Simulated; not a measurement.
# Polarisability and absorbance of two-dimensional CdI2 (model structure), part 2 of 2

Wanted: the polarisability per area and the absorbance of a CdI2 (model structure) sheet. The structure is a model built here, which may or may not match a known phase.

DFT, PBE, plane-wave PAW, default files, scalar-relativistic, independent-particle optical response without local fields.

So far. Step 3 (Ground state and bands): There is a gap, 2.49 eV on the path, so no carriers' term is needed.

## 4. Spectrum

The spectrum is a sum over vertical transitions between filled and empty bands at the fixed density, so many empty bands are needed.

This step: DFT, PBE, plane-wave PAW, default files, scalar-relativistic, independent-particle optical response without local fields.

Contents of input.yaml:

```yaml
crystal:
  lattice:
    - [4.327745604, 0.0, 0.0]
    - [2.163872802, 3.7479376342, 0.0]
    - [0.0, 0.0, 18.44]
  atoms:
    - { symbol: I, position: [0.0, 0.0, 0.593210603] }
    - { symbol: I, position: [0.3333333333, 0.3333333333, 0.406789397] }
    - { symbol: Cd, position: [0.6666666667, 0.6666666667, 0.5] }
kpoints:
  mp_grid: { grid: [7, 7, 1] }
scf:
  occupations: { method: fixed }
hamiltonian:
  xc: pbe
  pseudopotentials: { kind: paw }
output:
  optics:
    e_range: [0, 12]
    de: 0.05
    sigma: 0.15
    nscf_kmesh: { grid: [12, 12, 1] }
    bands: { spectra_wanted_up_to: 12 }
```

Launch:

```console
dft run input.yaml --threads 4 --pin off --max-ram 8192MiB --backend cpu --events-out ev --progress --plain --runs-dir out
```

Numbers of over 12 decimals in the logs are rounded to 6 here.

The log of the run:

```text
[...]
Crystal: 3 atoms, lattice volume = 299.099 Å³
Basis set: ecut = 420 eV, 5899 PW (Γ)
Bands: 33, of which v1, the nominal top of the filled ones, is band 27 counted from 1 (26 counted from 0)
Symmetry: 12 space group operations
[...]
k-points: 8 of 49
[...]
SCF iter   1: F=—  HF=-23282.039304 eV  |F-HF|=—  |Δ(HF+E_count)|=         —  Δρ=5.51e-4  dr2=1.58e-3  ethr=1.77e-3  ⟨swp⟩=6.5  Hψ=1098  notcnv=0  defer=29
[...]
SCF iter   9: F=-23282.039394 eV  HF=-23282.039394 eV  |F-HF|=4.73e-11  |Δ(HF+E_count)|=  1.49e-10  Δρ=1.72e-8  dr2=8.40e-13  ethr=1.00e-12  ⟨swp⟩=17.2  Hψ=1422  notcnv=0
SCF 1 converged in 9 iterations: F = -23282.039394 eV  dr2 = 8.40e-13
[...]
output.optics: what the bands over the 67 summed would add to eps1, eps2 and the energy-loss function is held between a lower and an upper bound (8 Lanczos steps). eps1, eps2 and their loss function (loss_summed_bands) are given on every row as the summed bands alone make them. Along an axis, on a row where the two bounds hold the loss function to about 1 % of the greater of itself and 0.5 % of |1/eps|, its cell (loss_completed) is given, with the completed eps1 and eps2 that it is formed of (a cell that is left empty reads nan in the table and null in the record). The two bounds hold it so along every axis on all 241 rows up to 12.000 eV. [rest of the remark cut]
SCF converged after 9 iterations
Free energy (F): -23282.039394 eV
[...]
Internal energy: -23282.039394 eV  (E = F + TS)
E sigma→0 (E₀):  -23282.039394 eV
Fermi energy:    -1.941288 eV
[...]
--- Band table (eV; the first three rows and the last of 8) ---
  k-point 0: bands = [... 23 lower, -2.2010, -2.2010, -1.9507, -1.9507, 0.8508, 2.5917, 4.0639, 4.1395, ... 2 higher]
  k-point 1: bands = [... 23 lower, -2.5475, -2.4492, -2.4230, -1.9413, 1.2584, 3.1643, 3.7752, 4.2558, ... 2 higher]
  k-point 2: bands = [... 23 lower, -3.1248, -2.8607, -2.3952, -2.0181, 1.1157, 3.2804, 4.3660, 4.7202, ... 2 higher]
  k-point 7: bands = [... 23 lower, -3.9833, -3.5276, -2.5587, -2.3034, 1.1630, 4.1200, 4.4062, 5.4164, ... 2 higher]
```

The job ended after 16 s (4 threads of Intel Xeon 6975P-C (Granite Rapids), shared host; peak memory 1.3 GiB; 58 s of CPU time).

This step gave:

```
static polarisability along x                         : 2.683 Å
onset (0.5 % absorbance, or the direct gap if higher) : 2.877 eV
strongest absorbance peak                             : 5.353 eV
peak absorbance                                       : 19.59 %
least direct gap on the mesh                          : 2.661 eV
bands summed                                          : 67
spectra valid up to                                   : 17.01 eV
program's estimate of the k-sum error in Im epsilon   : 0.11 %
electrons in the f-sum                                : 19.95
```

The absorbance of the free sheet, E ∥ x or y has structure finer than the step of the table below, so its rows give means over 0.5 eV, whole bins alone (the curve runs from 0 to 12 eV). Peaks (eV: height): 3.95: 15.0, 5.35: 19.6, 6.65: 16.2, 7.25: 13.5, 8.20: 13.8.

The absorbance of the free sheet, E ∥ x or y by photon energy; means over each step:

```csv
photon energy (eV),"absorbance of the free sheet, E ∥ x or y (%)"
2.0,0
2.5,0.0177
3.0,1.64
3.5,5.44
4.0,12.2
4.5,7.03
5.0,10.7
5.5,14.9
6.0,8.32
6.5,13.9
7.0,12.0
7.5,11.5
8.0,11.5
8.5,10.5
9.0,8.35
9.5,6.56
10.0,6.26
10.5,6.34
11.0,5.11
11.5,4.33
```

Table of Im polarisability per area, E ∥ x or y by photon energy; read off at these points:

```csv
photon energy (eV),"Im polarisability per area, E ∥ x or y (Å)"
2.250,0
2.500,0.00116
2.750,0.0694
3.000,0.771
3.250,1.79
3.500,2.21
3.750,4.76
3.950,7.10
4.000,6.84
4.250,3.01
4.500,2.49
4.750,2.83
5.000,3.30
5.250,6.42
5.350,7.26
5.500,5.24
5.750,2.84
6.000,2.23
6.250,2.62
6.500,4.21
6.650,4.60
6.750,4.10
7.000,2.62
7.250,3.40
7.500,2.65
7.750,2.24
8.000,2.43
8.200,3.09
8.250,2.99
8.500,2.03
8.750,1.88
9.000,1.60
9.250,1.31
9.500,1.13
9.750,1.15
10.000,1.02
10.250,1.00
10.500,1.07
10.750,0.849
11.000,0.788
11.250,0.689
11.500,0.612
11.750,0.566
12.000,0.504
```

Table of Re polarisability per area, E ∥ x or y by photon energy:

```csv
photon energy (eV),"Re polarisability per area, E ∥ x or y (Å)"
0.0,2.68
0.5,2.71
1.0,2.79
1.5,2.95
2.0,3.23
2.5,3.77
3.0,5.24
3.5,5.49
4.0,1.75
4.5,2.09
5.0,3.47
5.5,-1.61
6.0,0.151
6.5,1.03
7.0,-0.367
7.5,-1.21
8.0,-0.470
8.5,-1.38
9.0,-1.48
9.5,-1.19
10.0,-1.09
10.5,-0.979
11.0,-0.906
11.5,-0.817
12.0,-0.642
```

## 5. Static response with local fields

A static field by perturbation theory: the induced potential is included, and the Born charges come with it.

This step: DFT, PBE, plane-wave PAW, default files, scalar-relativistic, static field response by perturbation theory with local fields.

input.yaml, the sections that differ from step 4:

```yaml
crystal:
  lattice:
    - [4.327745604, 0.0, 0.0]
    - [2.163872802, 3.7479376342, 0.0]
    - [0.0, 0.0, 18.44]
  atoms:
    - { symbol: I, position: [0.0, 0.0, 0.593210603] }
    - { symbol: I, position: [0.3333333333, 0.3333333333, 0.406789397] }
    - { symbol: Cd, position: [0.6666666667, 0.6666666667, 0.5] }
  periodic: [true, true, false]
dielectric: {}
# kpoints, scf, hamiltonian: as in step 4
# output: removed
```

The log of the run:

```text
[...]
Warning: crystal.symmetry: narrowed to the stabiliser of the run's FFT grids — unitary ops 12 → 6. A dielectric: run reduces its k-points by its symmetry operations and, unless it solves one direction alone, fills in the field directions that it does not solve by them, which is exact only for operations that map its FFT grids onto themselves: under any other, a row that it fills in would bear another direction's share of the grids' error, or an atom's Born charges a like atom's. Excluded: 6 operations. The run can therefore solve more perturbations, solve them on more k-points, or both, and cost more. [rest of the remark cut]
[...]
Crystal: 3 atoms, lattice volume = 497.556 Å³
Basis set: ecut = 420 eV, 9709 PW (Γ), exchange–correlation on 60×60×432 points (8 copies of the dense FFT grid, shifted against one another)
Bands: 33, of which v1, the nominal top of the filled ones, is band 27 counted from 1 (26 counted from 0)
Symmetry: 12 space group operations
k-points: 16 of 49 (irreducible under 2 space group operations, time reversal used)
[...]
SCF iter   1: F=—  HF=-23282.041437 eV  |F-HF|=—  |Δ(HF+E_count)|=         —  Δρ=4.32e-4  dr2=1.83e-3  ethr=1.77e-3  ⟨swp⟩=8.9  Hψ=2790  notcnv=0  defer=64
[...]
SCF iter   8: F=-23282.039360 eV  HF=-23282.039360 eV  |F-HF|=1.58e-9  |Δ(HF+E_count)|=   1.12e-8  Δρ=8.71e-8  dr2=3.57e-11  ethr=1.00e-12  ⟨swp⟩=25.2  Hψ=4161  notcnv=0
SCF 1 converged in 8 iterations: F = -23282.039360 eV  dr2 = 3.57e-11
[...]
DFPT response loops at Γ: preconditioner auto → none (the input reference at scf.mixing.eps_inf says where Resta's filter doesn't serve); β = 0.50; Broyden in place of MSR1
── the response to a field inside a basis, on 8×8×1 k-points: an SCF that follows is theirs, and a resumed run solves both again ──
Bands: 28, of which v1, the nominal top of the filled ones, is band 27 counted from 1 (26 counted from 0)
k-points: 20 of 64 (irreducible under 2 space group operations, time reversal used)
[...]
Eigensolver: Dense (20 Hₖ)
SCF iter   1: F=—  HF=-23282.023536 eV  |F-HF|=—  |Δ(HF+E_count)|=         —  Δρ=7.17e-5  dr2=5.11e-6  ethr=1.00e-1
[...]
SCF iter   3: F=-23282.023543 eV  HF=-23282.023543 eV  |F-HF|=2.84e-8  |Δ(HF+E_count)|=   2.03e-6  Δρ=3.18e-6  dr2=8.32e-8  ethr=2.52e-9
SCF 1 converged in 3 iterations: F = -23282.023543 eV  dr2 = 8.32e-8
[...]
SCF converged after 8 iterations
Free energy (F): -23282.039360 eV
[...]
Internal energy: -23282.039360 eV  (E = F + TS)
E sigma→0 (E₀):  -23282.039360 eV
Fermi energy:    -6.415200 eV
[...]
--- Band table (eV; the first three rows and the last of 16) ---
  k-point 0: bands = [... 23 lower, -6.6749, -6.6749, -6.4246, -6.4246, -3.6232, -1.8823 (-1.8823°), -0.4059, -0.3393, ... 2 higher]
  k-point 1: bands = [... 23 lower, -7.0215, -6.9231, -6.8969, -6.4152, -3.2155, -1.3096 (-1.3096°), -0.6914 (-0.6915°), -0.2692 (-0.2723°), ... 2 higher]
  k-point 2: bands = [... 23 lower, -7.5987, -7.3346, -6.8691, -6.4921, -3.3582, -1.1935, -0.1146 (-0.1147°), 0.2637 (0.2623°), ... 2 higher]
  k-point 15: bands = [... 23 lower, -8.4572, -8.0015, -7.0326, -6.7773, -3.3109, -0.3541, -0.0677, 0.9424 (0.9424°), ... 2 higher]
  ° read free of the cell's end (the report's vacuum.weakly_bound_levels)
--- Dielectric response (ions clamped): 3 representative field directions + reference, inside a basis on a mesh of 64 k-points (Σ response iterations 18) ---
  ε∞ (high-frequency dielectric tensor):
        1.992048     0.000000     0.000000
        0.000000     1.992048     0.000000
        0.000000     0.000000     1.175887
  α∞ (the layer's polarisability for a field applied outside it; Å, Gaussian; ε∞ is over the cell's 30.675 Å):
        2.421644     0.000000     0.000000
        0.000000     2.421644     0.000000
        0.000000     0.000000     0.429350
  Born effective charges Z* (e; rows j = field, columns β = displacement):
    site 0:
        -1.49417    0.00000   -0.00000
         0.00000   -1.49417   -0.00000
        -0.00000   -0.00000   -0.19087
    site 1:
        -1.49417   -0.00000   -0.00000
        -0.00000   -1.49417   -0.00000
        -0.00000   -0.00000   -0.19087
    site 2:
         2.98835   -0.00000    0.00000
         0.00000    2.98835    0.00000
         0.00000    0.00000    0.38173
  Z* charge neutrality: 4.630e-3 e pre-enforcement
  solved inside a basis spanned on kpoints, on 8×8×1 k-points, its susceptibility summed on 12×12×1: ε∞ is read to err by 3.9e-3, Z* by 2.5e-2 e (field_mesh: kpoints solves on kpoints); Z* is corrected for what the basis lacks
```

Elapsed: 42 s, on 4 threads; peak memory 1.9 GiB; 2.6 min of CPU time.

Read-outs, printed or worked out from the files:

| Quantity | Value |
| --- | --- |
| static polarisability along x | 2.422 Å |

Polarisability per area with local fields (Å):

```
2.42 0.00 0.00
0.00 2.42 0.00
0.00 0.00 0.43
```

Diagonal elements. Born, by row:

```csv
atom,Z*xx (e),Z*yy (e),Z*zz (e)
I1,-1.494,-1.494,-0.191
I2,-1.494,-1.494,-0.191
Cd3,2.988,2.988,0.382
```

The principal values of the polarisability per area with local fields are 0.43, 2.42 and 2.42 Å.

## 6. Summary of results

```json
{
 "gap on the path": "2.49 eV",
 "least direct gap on the path": "2.66 eV",
 "static polarisability along x": "2.68 Å",
 "onset (0.5 % absorbance, or the direct gap if higher)": "2.88 eV",
 "strongest absorbance peak": "5.35 eV",
 "peak absorbance": "19.6 %",
 "static polarisability along x (static response with local fields)": "2.42 Å"
}
```

**Reading.** At this level (PBE, independent particles) the CdI2 sheet has a static in-plane polarisability of 2.68 Å (2.42 Å with local fields) and absorbs 0.0 % of green light at normal incidence. The gap is indirect (2.49 eV), so absorption without phonons can begin only at the direct gap of 2.66 eV. In the base run the highest peak of the absorbance is 19.6 % of normally incident light, at 5.35 eV (E ∥ x, up to 12 eV). With local fields and the functional's kernel the static response is 2.42 against 2.68 for independent particles (-10 %). In the base spectrum excitons and phonon-assisted transitions are missing, and so are local fields; PBE gaps are as a rule too small, which pulls the onset down and the polarisability up. In the base run ε includes the program's bounded estimate of what the bands above those summed add. Spin-orbit coupling is left out although heavy atoms are present. In the base run the cell is 18.4 Å high, and the in-plane polarisability is (ε − 1) times that height over 4π; a run in another cell uses its own height.

[Logs are printed without paths, hosts, clocks, repeated set-up lines and the standing remarks that a program may print on its own settings, such as how far it seeks lower states.]

[Hosts, paths, dates, database ids (printed as entryN), source tags and the programs' standing remarks are cut or masked in the printed files.]
